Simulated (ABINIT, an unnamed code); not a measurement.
Planning a run of ABINIT 10.8.3 on BaF2 (Frankdicksonite). The input:

```
acell 3*1.0 Angstrom
rprim 
  0.000000000000 3.100050000000 3.100050000000
  3.100050000000 0.000000000000 3.100050000000
  3.100050000000 3.100050000000 0.000000000000
ntypat 2
znucl 56 9
natom 3
typat 1 2 2
xred 
  0.000000000000 0.000000000000 0.000000000000
  0.250000000000 0.250000000000 0.250000000000
  0.750000000000 0.750000000000 0.750000000000
pp_dirpath "pseudos"
pseudos "Ba.upf, F.upf"
ecut 36
ngkpt 6 6 6
nshiftk 1
shiftk 0 0 0
kptopt 1
chksymbreak 0
istwfk *1
occopt 1
irdwfk 1
optdriver 3
nband 67
ecuteps 4.2
inclvkb 2
awtr 1
symchi 1
indata_prefix "in"
outdata_prefix "out"
tmpdata_prefix "tmp"
```

```sh
OMP_NUM_THREADS=1 mpirun -n 4 abinit run.abi > log
```

Estimate wall time and host memory on 4 MPI ranks of Arm Neoverse V2, shared host.

It took 83 s; on shared hardware allow 42 s to 2.8 min. Peak host memory was 1.2 GiB.

[Paths, hosts, dates, memory and timing lines, banners, echoed tables and standing remarks are left out of the program output.]

[Logs are printed without paths, hosts, clocks, repeated set-up lines and the standing remarks that a program may print on its own settings, such as how far it seeks lower states.]

[Runs of the session that timed out or met a known fault of the program may be left out.]

[Hosts, paths, dates, database ids (printed as entryN), source tags and the programs' standing remarks are cut or masked in the printed files.]

[G0W0 gaps are taken among the corrected bands and points alone; a level outside them can change the order at an edge.]

[Where the unnamed code stands beside ABINIT at settings called matched, ABINIT's density can come from a denser mesh and the files from another edition; pairs whose starting gaps differed by over 0.03 eV were left out, so agreement reads better than it is.]
